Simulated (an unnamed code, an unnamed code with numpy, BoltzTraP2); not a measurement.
**SiC (Moissanite 3C): polar coupling, polarons and model mobilities**

Wanted: Fröhlich constants, polaron energies and a first estimate of mobilities in SiC (Moissanite 3C). The cell was relaxed beforehand at this level; its volume lies 2.0 % under that of the starting entry.

Program: the unnamed code. Level of theory: DFT LDA, scalar-relativistic, plane waves, PAW. Results are calculated unless marked as measured.

Experimental background.

For SiC, 3C polytype (zincblende) (single crystals from silicon oxide and carbon black reaction at 2800 K, annealed in air), “On melting of silicon carbide under pressure” (2012, arxiv:1210.3244) quotes earlier work: lattice constant a (a of cubic 3C-SiC starting crystals) 4.357 Å [Starting-material characterisation; no method, uncertainty or temperature given].

“Non-Destructive Mechanical Characterization of Sic Fibers by Raman Spectroscopy” (2007, arxiv:cond-mat/0701342) reports for SiC, beta-SiC (3C, zinc blende), by micro-Raman backscattering, 514.5 nm (near-stoichiometric polycrystalline SiC fibers (Hi-S, SA, Sylramic; C/Si below 1.1), cross sections, 300 K): Raman mode (TO at Gamma (degenerate TO1/TO2), approximate peak position) about 796 cm⁻¹ [polymer-derived SiC fibers with excess carbon and stacking disorder; satellite line near …].

For SiC, 3C (zinc blende) (high-purity CVD 3C-SiC wafer, 292 K), “Optical properties of silicon carbide for astrophysical applications I. New laboratory infrared reflectance spectra and optical constants” (2008, arxiv:0803.1210) gives, by FTIR reflectance, classical dispersion analysis: infrared mode (TO at Gamma) about 797.5 cm⁻¹ [TO position from reflectance band and dispersion fit; imperfect surface polish].

## Step 1: Set-up

Symmetry: F-43m, No. 216, cubic system. The conventional cell has a = 4.329 Å, b = 4.329 Å, c = 4.329 Å, α = 90.00°, β = 90.00°, γ = 90.00°. Si has 4 C at 1.87 Å nearest. Nearest to C lie 4 Si at 1.87 Å. Farther neighbours are not listed.

## Step 2: Tighter thresholds

The runs that follow take small differences, which need a base closer to rest than an ordinary relaxation gives.

input.yaml

```yaml
crystal:
  lattice:
    - [0.0, 2.1644841104, 2.1644841104]
    - [2.1644841104, 0.0, 2.1644841104]
    - [2.1644841104, 2.1644841104, 0.0]
  atoms:
    - { symbol: Si, position: [0.0, 0.0, 0.0] }
    - { symbol: C, position: [0.75, 0.75, 0.75] }
kpoints:
  mp_grid: { grid: [10, 10, 10] }
hamiltonian:
  xc: lda
scf:
  occupations: { method: fixed }
output:
  forces: true
  stress: true
  eigenvalues: true
relax:
  adjacent_minimum: "off"
  f_tol: 0.001
  max_steps: 60
  cell: { stress_tol: 0.01 }
```

Run with:

```
dft run input.yaml --threads 2 --pin off --max-ram 5120MiB --backend cpu --events-out ev --progress --plain --runs-dir out
```

Numbers of over 12 decimals in the logs are rounded to 6 here.

Log:

```text
Engine: dft, aarch64-unknown-linux-gnu
Pseudopotentials: kind: paw
Pseudopotential: Si, paw, valence charge 4, recommended cutoff 420 eV (normal), Si.paw
Pseudopotential: C, paw, valence charge 4, recommended cutoff 420 eV (normal), C.paw
Functional definition: SPW92
  exchange = slater_x
  correlation = pw_c
Crystal: 2 atoms, lattice volume = 20.281 Å³
Basis set: ecut = 420 eV, 411 PW (Γ)
[...]
--- Relaxed structure (1 steps of the walk, 1 accepted, 1 SCFs on fresh bases) ---
  F+E_penalty+E_count = -852.20055029 eV   max|allowed force component| = 4.441e-16 eV/Å   (the final SCF, on the basis selected at the relaxed cell)
  cell:  # Å, volume = 20.2812 Å³
    - [0.0, 2.1644841104, 2.1644841104]
    - [2.1644841104, 0.0, 2.1644841104]
    - [2.1644841104, 2.1644841104, 0.0]
  atoms:
    - { symbol: Si, position: [0.0, 0.0, 0.0] }
    - { symbol: C, position: [0.75, 0.75, 0.75] }
[key lines of the parts left out:]
SCF converged after 4 iterations
Free energy (F): -852.200550 eV
Fermi energy:    9.497164 eV
P = ⅓ Tr σ = 0.0002 GPa (0.002 kbar)
```

Wall time 1.1 s (2 threads of Arm Neoverse V2, shared host); peak memory 0.26 GiB.

Little changed from the start: no atom moved by 0.005 Å and no cell edge by 0.1 %.

This step gave:

```
free energy                         : -852.2006 eV
pressure                            : 2.26e-4 GPa
energy per atom                     : -426.1003 eV
volume per atom                     : 10.14 Å³
VBM k                               : 0, 0, 0
CBM k                               : 0, -0.5, -0.5
gap on the ground-state mesh        : 1.300 eV
direct gap on the ground-state mesh : 4.532 eV
```

## Step 3: Curvature at the band edges

The curvature is taken from levels at small steps around each extremum, in 13 directions and at two step lengths.

input.yaml, the sections that differ from step 2:

```yaml
scf:
  occupations: { method: gaussian, width: 0.01 }
  n_extra_bands: 8
output:
  eigenvalues: true
  eigenstates:
    kpoints:
      - [0.0, -0.5, -0.5]
      - [0.0, -0.497244093, -0.497244093]
      - [0.002755907, -0.5, -0.497244093]
      - [0.002755907, -0.497244093, -0.5]
      - [0.00194872, -0.49805128, -0.496102559]
      - [-0.00194872, -0.49805128, -0.5]
      - [0.00194872, -0.496102559, -0.49805128]
      - [-0.00194872, -0.5, -0.49805128]
      [... 98 more points cut here ...]
checkpoint:
  read: start.run
  write: ck
  compress: false
  write_wavefunctions: false
  write_every: 100000
# crystal, kpoints, hamiltonian: as in step 2
# relax: removed
```

Log:

```text
[...]
Crystal: 2 atoms, lattice volume = 20.281 Å³
Basis set: ecut = 420 eV, 411 PW (Γ)
Bands: 12, of which v1, the nominal top of the filled ones, is band 4 counted from 1 (3 counted from 0)
Symmetry: 24 space group operations
[...]
k-points: 47 of 1000 (time reversal used)
[...]
Fermi energy:    10.147404 eV
[...]
--- Band table (eV; the first three rows and the last of 47) ---
  k-point 0: bands = [-5.9791, 9.4972, 9.4972, 9.4972, 16.0003, 16.8350, 16.8350, 16.8350, ... 4 higher]
  k-point 1: bands = [-5.7800, 8.4967, 9.3627, 9.3627, 16.1820, 17.0800, 17.0800, 17.1614, ... 4 higher]
  k-point 2: bands = [-5.1906, 6.3676, 9.0531, 9.0531, 15.8286, 17.4354, 17.4354, 18.3757, ... 4 higher]
  k-point 46: bands = [-0.5546, 2.3117, 4.5932, 4.8298, 14.1470, 17.5580, 19.6034, 20.7246, ... 4 higher]
[key lines of the parts left out:]
SCF converged after 2 iterations
Free energy (F): -852.200550 eV
```

Elapsed: 1.4 s, on 2 threads; peak memory 0.25 GiB; 2.6 s of CPU time.

This step gave:

```
gap                             : 1.300 eV
least direct gap at the extrema : 4.532 eV
```

Principal masses from central differences at 0.008 and 0.03 1/Å; none where several bands meet, where no mass tensor could be fitted or where the gap at the point is too small for a parabola. Band extrema:

| band | point | k1 | k2 | k3 | valleys in the zone | degeneracy | E - E_VBM (eV) | direct gap there (eV) | m1 (m_e) | m2 (m_e) | m3 (m_e) | DOS mass of one valley (m_e) | conductivity mass (m_e) | non-parabolicity (1/eV) |
| --- | --- | --- | --- | --- | --- | --- | --- | --- | --- | --- | --- | --- | --- | --- |
| conduction | X | 0 | -0.5 | -0.5 | 3 | 1 | 1.3 | 4.532 | 0.226 | 0.226 | 0.676 | 0.325 | 0.29 | - |
| valence | Γ | 0 | 0 | 0 | 1 | 3 | 0 | 6.503 | - | - | - | - | - | - |

The refined gap is 1.300 eV, within a few meV of the value on the ground-state mesh. The valence top is threefold here, which spin–orbit coupling would split.

## Step 4: Deformation potentials

Levels of different cells share no zero. Differences between bands need none; single edges are taken against the potential at the nuclei.

This step: DFT LDA, scalar-relativistic, plane waves, PAW (unnamed code with numpy post-processing).

This step gave:

| Item | Value |
| --- | --- |
| bulk modulus | 230.1 GPa |
| conduction volume potential | 4.355 eV, from the electrostatic potential at the nuclei |
| valence volume potential | 3.487 eV, from the electrostatic potential at the nuclei |
| C11 | 403.7 GPa |
| C12 | 143 GPa |
| C44 | 252.2 GPa |
| shear deformation potential b | -2.281 eV (Bir-Pikus, valence band at Γ) |
| shear deformation potential d | -5.856 eV (Bir-Pikus, valence band at Γ) |
| Ξu of the X valleys | 9.334 eV, Herring-Vogt Xi_u of that conduction valley |
| effective acoustic potentials | 7.44, 8.2 eV, electrons and holes, as the scattering model takes them: the volume part, with a shear part where a uniaxial potential or b and d were obtained; below cubic symmetry the r.m.s. over the strain directions that were run, each counted once |
| volume deformation potential of the gap | 0.868 eV, dE_gap/dlnV |
| pressure coefficient of the gap | -3.8 meV/GPa |

Central differences at +-0.005; hydro per unit volume strain; trig: xy = yz = xz; mean over a degenerate set; potential at the nuclei: smooth potential under a Gaussian of 0.2 Å, mean over atoms; neither reference gives absolute potentials. Deformation, by row:

| strain | band | point | kx (Å⁻¹) | ky (Å⁻¹) | kz (Å⁻¹) | dE/d(strain), from the electrostatic potential at the nuclei (eV) | the same from the deepest semicore band (eV) | lowest branch less the mean (eV) | highest branch less the mean (eV) |
| --- | --- | --- | --- | --- | --- | --- | --- | --- | --- |
| hydro | conduction | X | -1.451 | 0 | 0 | 4.355 | - | - | - |
| hydro | valence | Γ | 0 | 0 | 0 | 3.487 | - | 0 | 0 |
| zz | conduction | X | -1.451 | 0 | 0 | 1.244 | - | - | - |
| zz | conduction | X | 0 | 0 | -1.451 | 10.58 | - | - | - |
| zz | valence | Γ | 0 | 0 | 0 | 3.486 | - | -4.561 | 2.281 |
| trig | conduction | X | -1.451 | 0 | 0 | 0.017 | - | - | - |
| trig | valence | Γ | 0 | 0 | 0 | -0.001 | - | -20.29 | 10.14 |

One per cent more volume, by uniform scaling, moves the gap of 1.30 eV by +9 meV.

## Step 5: Zone-centre phonons and dielectric response

The response to fields and displacements at Γ gives ε∞, the Born charges and the optical modes.

This step: DFT LDA, scalar-relativistic, plane waves, PAW (unnamed code).

input.yaml, the sections that differ from step 3:

```yaml
scf:
  occupations: { method: fixed }
output:
  eigenvalues: true
phonons:
  method: dfpt
  dielectric: true
  rigid_motions: translations
# crystal, kpoints, hamiltonian: as in step 3
# checkpoint: removed
```

Log:

```text
[...]
Crystal: 2 atoms, lattice volume = 20.281 Å³
Basis set: ecut = 420 eV, 411 PW (Γ), exchange–correlation on 48×48×48 points (8 copies of the dense FFT grid, shifted against one another)
Bands: 8, of which v1, the nominal top of the filled ones, is band 4 counted from 1 (3 counted from 0)
Symmetry: 24 space group operations
k-points: 171 of 1000 (irreducible under 4 space group operations, time reversal used)
[...]
optical modes at Γ + LO–TO along q̂ = [1.0000, 0.0000, 0.0000]:
      ω (cm⁻¹)  modes    IR ((D/Å)²/amu)
[...]
optical modes at Γ + LO–TO along q̂ = [0.0000, 1.0000, 0.0000]:
      ω (cm⁻¹)  modes    IR ((D/Å)²/amu)
        797.59      2            40.8908
        973.01      1            20.4454
  optical modes at Γ + LO–TO along q̂ = [0.0000, 0.0000, 1.0000]:
      ω (cm⁻¹)  modes    IR ((D/Å)²/amu)
        797.59      2            40.8908
        973.01      1            20.4454
[key lines of the parts left out:]
SCF converged after 7 iterations
Free energy (F): -852.200550 eV
Fermi energy:    9.497164 eV
```

Wall time 10 s (2 threads); peak memory 0.41 GiB.

This step gave:

```
Γ frequencies : 0, 0, 0, 797.6, 797.6, 797.6 cm⁻¹ (negative: imaginary), no LO-TO term
point group   : -43m
```

ε∞:

```
6.92 0.00 0.00
0.00 6.92 0.00
0.00 0.00 6.92
```

ε₀ (ions relaxed, fixed cell):

```
10.30  0.00  0.00
 0.00 10.30  0.00
 0.00  0.00 10.30
```

Born charge (rows field, columns displacement) (e), principal values of the symmetric part by kind of site:

| atom | atoms with these values | low | middle | high | mean |
| --- | --- | --- | --- | --- | --- |
| Si1 | 1 | 2.73 | 2.73 | 2.73 | 2.73 |
| C2 | 1 | -2.73 | -2.73 | -2.73 | -2.73 |

In full for Si1:

```
2.73 0.00 0.00
0.00 2.73 0.00
0.00 0.00 2.73
```

Transverse modes. Lines of the infrared spectrum (strongest = 100):

| position (cm⁻¹) | label | IR intensity ((D/A)^2/amu), degenerate modes summed, relative |
| --- | --- | --- |
| 798 | T2 | 100 |

No LO-TO term; unit eigenvectors of the mass-weighted matrix. Modes at Γ, with each element's share of the kinetic energy:

| mode | frequency (cm⁻¹) | symmetry | Si % | C % |
| --- | --- | --- | --- | --- |
| 1 | 0.0 | T2 | 70 | 30 |
| 2 | 0.0 | T2 | 70 | 30 |
| 3 | 0.0 | T2 | 70 | 30 |
| 4 | 797.6 | T2 | 30 | 70 |
| 5 | 797.6 | T2 | 30 | 70 |
| 6 | 797.6 | T2 | 30 | 70 |

Displacements in mode 6 (797.6 cm⁻¹), the largest set to 1:
```
Si1  0.00 -0.43  0.00
C2   0.00  1.00  0.00
```

The ions raise the dielectric constant from 6.92 to 10.3, as means over the axes. At Γ itself the modes leave out the LO-TO term; with it the longitudinal polar modes lie above their transverse partners.

## Step 6: Models fed with these numbers

The masses and dielectric data now enter closed formulas: Feynman's polaron for polar coupling, and, with the potentials and the stiffness, relaxation times for acoustic, polar and impurity scattering.

This step: DFT LDA, scalar-relativistic, plane waves, PAW (unnamed code with numpy post-processing).

Numbers from this step:

```yaml
electron_hydrogenic_level: 37.2 meV, effective-mass donor or acceptor, conductivity mass and static constant
electron_bohr_radius: 18.8 Å
hole_hydrogenic_level: 73.8 meV, effective-mass donor or acceptor, conductivity mass and static constant
hole_bohr_radius: 9.47 Å
froehlich_estimate_of_the_gap_shift: -112.6 meV, zero-point, weak-coupling estimate
wannier_exciton_binding: 54.8, 24.7 meV, with eps_inf and with eps_static
```

Parabolic valleys; elastic rates added, polar scattering with in-scattering (Rode's ladder). Electrons at 300 K, model:

| n = N_ionised (cm^-3) | mobility (cm²/Vs) | \|S\| (uV/K) | conductivity (S/cm) | power factor (uW/cm K²) |
| --- | --- | --- | --- | --- |
| 1.00e15 | 3810 | 1008 | 0.611 | 0.621 |
| 1.00e16 | 3270 | 820 | 5.24 | 3.53 |
| 1.00e17 | 1970 | 643 | 31.6 | 13.1 |
| 1.00e18 | 753 | 461 | 121 | 25.7 |
| 1.00e19 | 324 | 257 | 520 | 34.4 |
| 1.00e20 | 176 | 89 | 2830 | 22.6 |

Parabolic valleys; elastic rates added, polar scattering with in-scattering (Rode's ladder). Holes at 300 K, model:

| n = N_ionised (cm^-3) | mobility (cm²/Vs) | \|S\| (uV/K) | conductivity (S/cm) | power factor (uW/cm K²) |
| --- | --- | --- | --- | --- |
| 1.00e15 | 285 | 1203 | 0.0457 | 0.0661 |
| 1.00e16 | 277 | 1007 | 0.444 | 0.451 |
| 1.00e17 | 245 | 819 | 3.93 | 2.64 |
| 1.00e18 | 170 | 641 | 27.3 | 11.2 |
| 1.00e19 | 88.9 | 461 | 142 | 30.3 |
| 1.00e20 | 59 | 253 | 945 | 60.6 |

Isotropic Froehlich model, one effective LO mode; binding, v, w, mass and radius near 0 K, while the mobility takes v and w at 300 K. Polarons, by row:

| carrier | Froehlich alpha | alpha hw (meV) | Feynman binding energy (meV) | v | w | model mass v²/w² (band masses) | radius (Å) | Hellwarth mobility at 300 K (cm²/Vs) |
| --- | --- | --- | --- | --- | --- | --- | --- | --- |
| electron | 0.287 | 34.6 | 34.9 | 2.98 | 2.91 | 1.05 | 47.2 | 1610 |
| hole | 0.646 | 78 | 79 | 3.02 | 2.86 | 1.11 | 13.9 | 335 |

300 K, model. Table of mobility by carriers; values in cm²/Vs:

| carriers (cm^-3) | electron, mobility | hole, mobility |
| --- | --- | --- |
| 1.0e15 | 3810 | 285 |
| 1.0e16 | 3270 | 277 |
| 1.0e17 | 1970 | 245 |
| 1.0e18 | 753 | 170 |
| 1.0e19 | 324 | 88.9 |
| 1.0e20 | 176 | 59 |

Models at n = N_ionised = 1e16 cm^-3; no intervalley or optical deformation scattering. Table of electron mobility by temperature; values in cm²/Vs:

| temperature (K) | Hellwarth polaron | acoustic | polar optical | impurity | total |
| --- | --- | --- | --- | --- | --- |
| 100 | 6.7e6 | 53500 | 7.6e7 | 13300 | 8680 |
| 150 | 92200 | 29100 | 7.4e5 | 21000 | 8970 |
| 200 | 11600 | 18900 | 74000 | 29500 | 7470 |
| 300 | 1610 | 10300 | 7010 | 48300 | 3270 |
| 400 | 631 | 6690 | 2010 | 68900 | 1390 |
| 500 | 367 | 4790 | 907 | 91100 | 717 |
| 700 | 200 | 2890 | 348 | 1.4e5 | 303 |

Models at n = N_ionised = 1e16 cm^-3; no intervalley or optical deformation scattering. Table of hole mobility by temperature; values in cm²/Vs:

| temperature (K) | Hellwarth polaron | acoustic | polar optical | impurity | total |
| --- | --- | --- | --- | --- | --- |
| 100 | 1.4e6 | 1940 | 1.7e7 | 11400 | 1310 |
| 150 | 19200 | 1060 | 1.7e5 | 18700 | 860 |
| 200 | 2430 | 685 | 16600 | 26800 | 583 |
| 300 | 335 | 373 | 1570 | 44800 | 277 |
| 400 | 131 | 242 | 449 | 64900 | 146 |
| 500 | 76.2 | 173 | 203 | 86600 | 87.3 |
| 700 | 41.6 | 105 | 77.8 | 1.3e5 | 42.8 |

Formulas: α = (e²/4πε₀ħ)(1/ε∞ − 1/ε₀)√(m/2ħω) with the density-of-states mass of one valley; Feynman's variational v and w at temperature (Ōsaka), with Hellwarth's mobility on the conductivity mass; acoustic rate ∝ D² kT g(E)/C; Brooks–Herring impurities; elastic rates added at each energy, and the polar term solved with its in-scattering on Rode's ladder of energies E ± ħω; hydrogenic level 13.6 eV · m/ε₀² on the conductivity mass. The relaxation-time rows were computed again from the same inputs, since a first pass had left out the in-scattering and read low.

The models took:

| Property | Result |
| --- | --- |
| masses from | DFT LDA, scalar-relativistic, plane waves, PAW  |
| coupling from | DFT LDA, scalar-relativistic, plane waves, PAW  |
| ε∞ | 6.922  |
| ε static | 10.3  |
| LO energy | 120.6 meV, effective (Hellwarth-Biaggio B) |
| longitudinal modulus | 501.2 GPa |
| potential reference | electrostatic potential at the nuclei  |
| electron DOS mass | 0.325 m_e, one valley and band |
| electron conductivity mass | 0.29 m_e |
| electron valleys or bands | 3  |
| electron deformation potential | 7.44 eV (0.5 at least) |
| hole DOS mass | 1.65 m_e, one valley and band |
| hole conductivity mass | 0.576 m_e |
| hole valleys or bands | 3  |
| hole deformation potential | 8.2 eV (0.5 at least) |

## Step 7: Summary of results

* electron polaron: α = 0.287, binding 34.9 meV, Hellwarth mobility (polar modes) 1610 cm²/Vs at 300 K
* hole polaron: α = 0.646, binding 79 meV, Hellwarth mobility (polar modes) 335 cm²/Vs at 300 K
* electron mobility, model, 300 K, 1e17 cm⁻³: 1970 cm²/Vs
* hole mobility, model, 300 K, 1e17 cm⁻³: 245 cm²/Vs
* electron hydrogenic level: 37.2 meV, effective-mass donor or acceptor, conductivity mass and static constant
* electron bohr radius: 18.8 Å
* hole hydrogenic level: 73.8 meV, effective-mass donor or acceptor, conductivity mass and static constant
* hole bohr radius: 9.47 Å
* Fröhlich estimate of the gap shift: -112.6 meV, zero-point, weak-coupling estimate
* Wannier exciton binding: 54.8, 24.7 meV, with eps_inf and with eps_static

**Reading.** The relaxation-time mobilities include in-scattering, computed again from the inputs after a first pass without it. Both carriers couple weakly to the polar modes (α under 1), and a band picture holds. The continuum model cannot tell whether a carrier traps itself on a few atoms, as holes do in many halides and oxides. Two models stand side by side: the polaron model dresses the carrier and counts polar modes alone, while the relaxation-time model keeps the bare mass and adds acoustic and impurity scattering, so their mobilities need not agree. Hellwarth's formula also reads low where kT is well under the phonon energy, by about 3kT/2ħω. For electrons at 300 K and 1e16 cm⁻³ the polar optical scattering limits the model's mobility. For holes at 300 K and 1e16 cm⁻³ the acoustic scattering limits the model's mobility. These are closed-form models on parabolic, isotropic bands, good for trends. They leave out intervalley, optical deformation and piezoelectric scattering, so where polar coupling is weak the mobilities can be several times too high, for holes up to ten times. Semilocal functionals usually give gaps that are too small, and light masses that are too light along with them. Without spin–orbit coupling the valence top is threefold; the coupling would split off one band and change the heavy-hole masses.

Calculation against experiment:

| quantity | measured | LDA |
| --- | --- | --- |
| lattice constant a (Å) | 4.357 | 4.329 (-0.6 %) |
| Raman mode, TO at Gamma (degenerate … (cm⁻¹) | 796 | 798 (+0.2 %) |
| infrared mode, TO at Gamma (cm⁻¹) | 797.5 | 798 (+0.0 %) |

Measured values from arxiv:1210.3244 (2012), arxiv:cond-mat/0701342 (2007) and arxiv:0803.1210 (2008).

Verdict: The lattice constant a is off by -0.6 %: good agreement. The Raman mode is off by +0.2 %: good agreement. The infrared mode matches within 0.05 %: good agreement. The grades are ours: good and fair within 0.7 and 1.5 % for the lattice constant a, 3 and 7 % for the Raman mode and 3 and 7 % for the infrared mode. Zero-point motion and thermal expansion (measured at up to 300 K) are not in the computed lattice constants, Raman mode and infrared mode.

[Launcher and loader lines and one remark on files are left out of these logs.]

[Logs are printed without paths, hosts, clocks, repeated set-up lines and the standing remarks that a program may print on its own settings, such as how far it seeks lower states.]

[Hosts, paths, dates, database ids (printed as entryN), source tags and the programs' standing remarks are cut or masked in the printed files.]
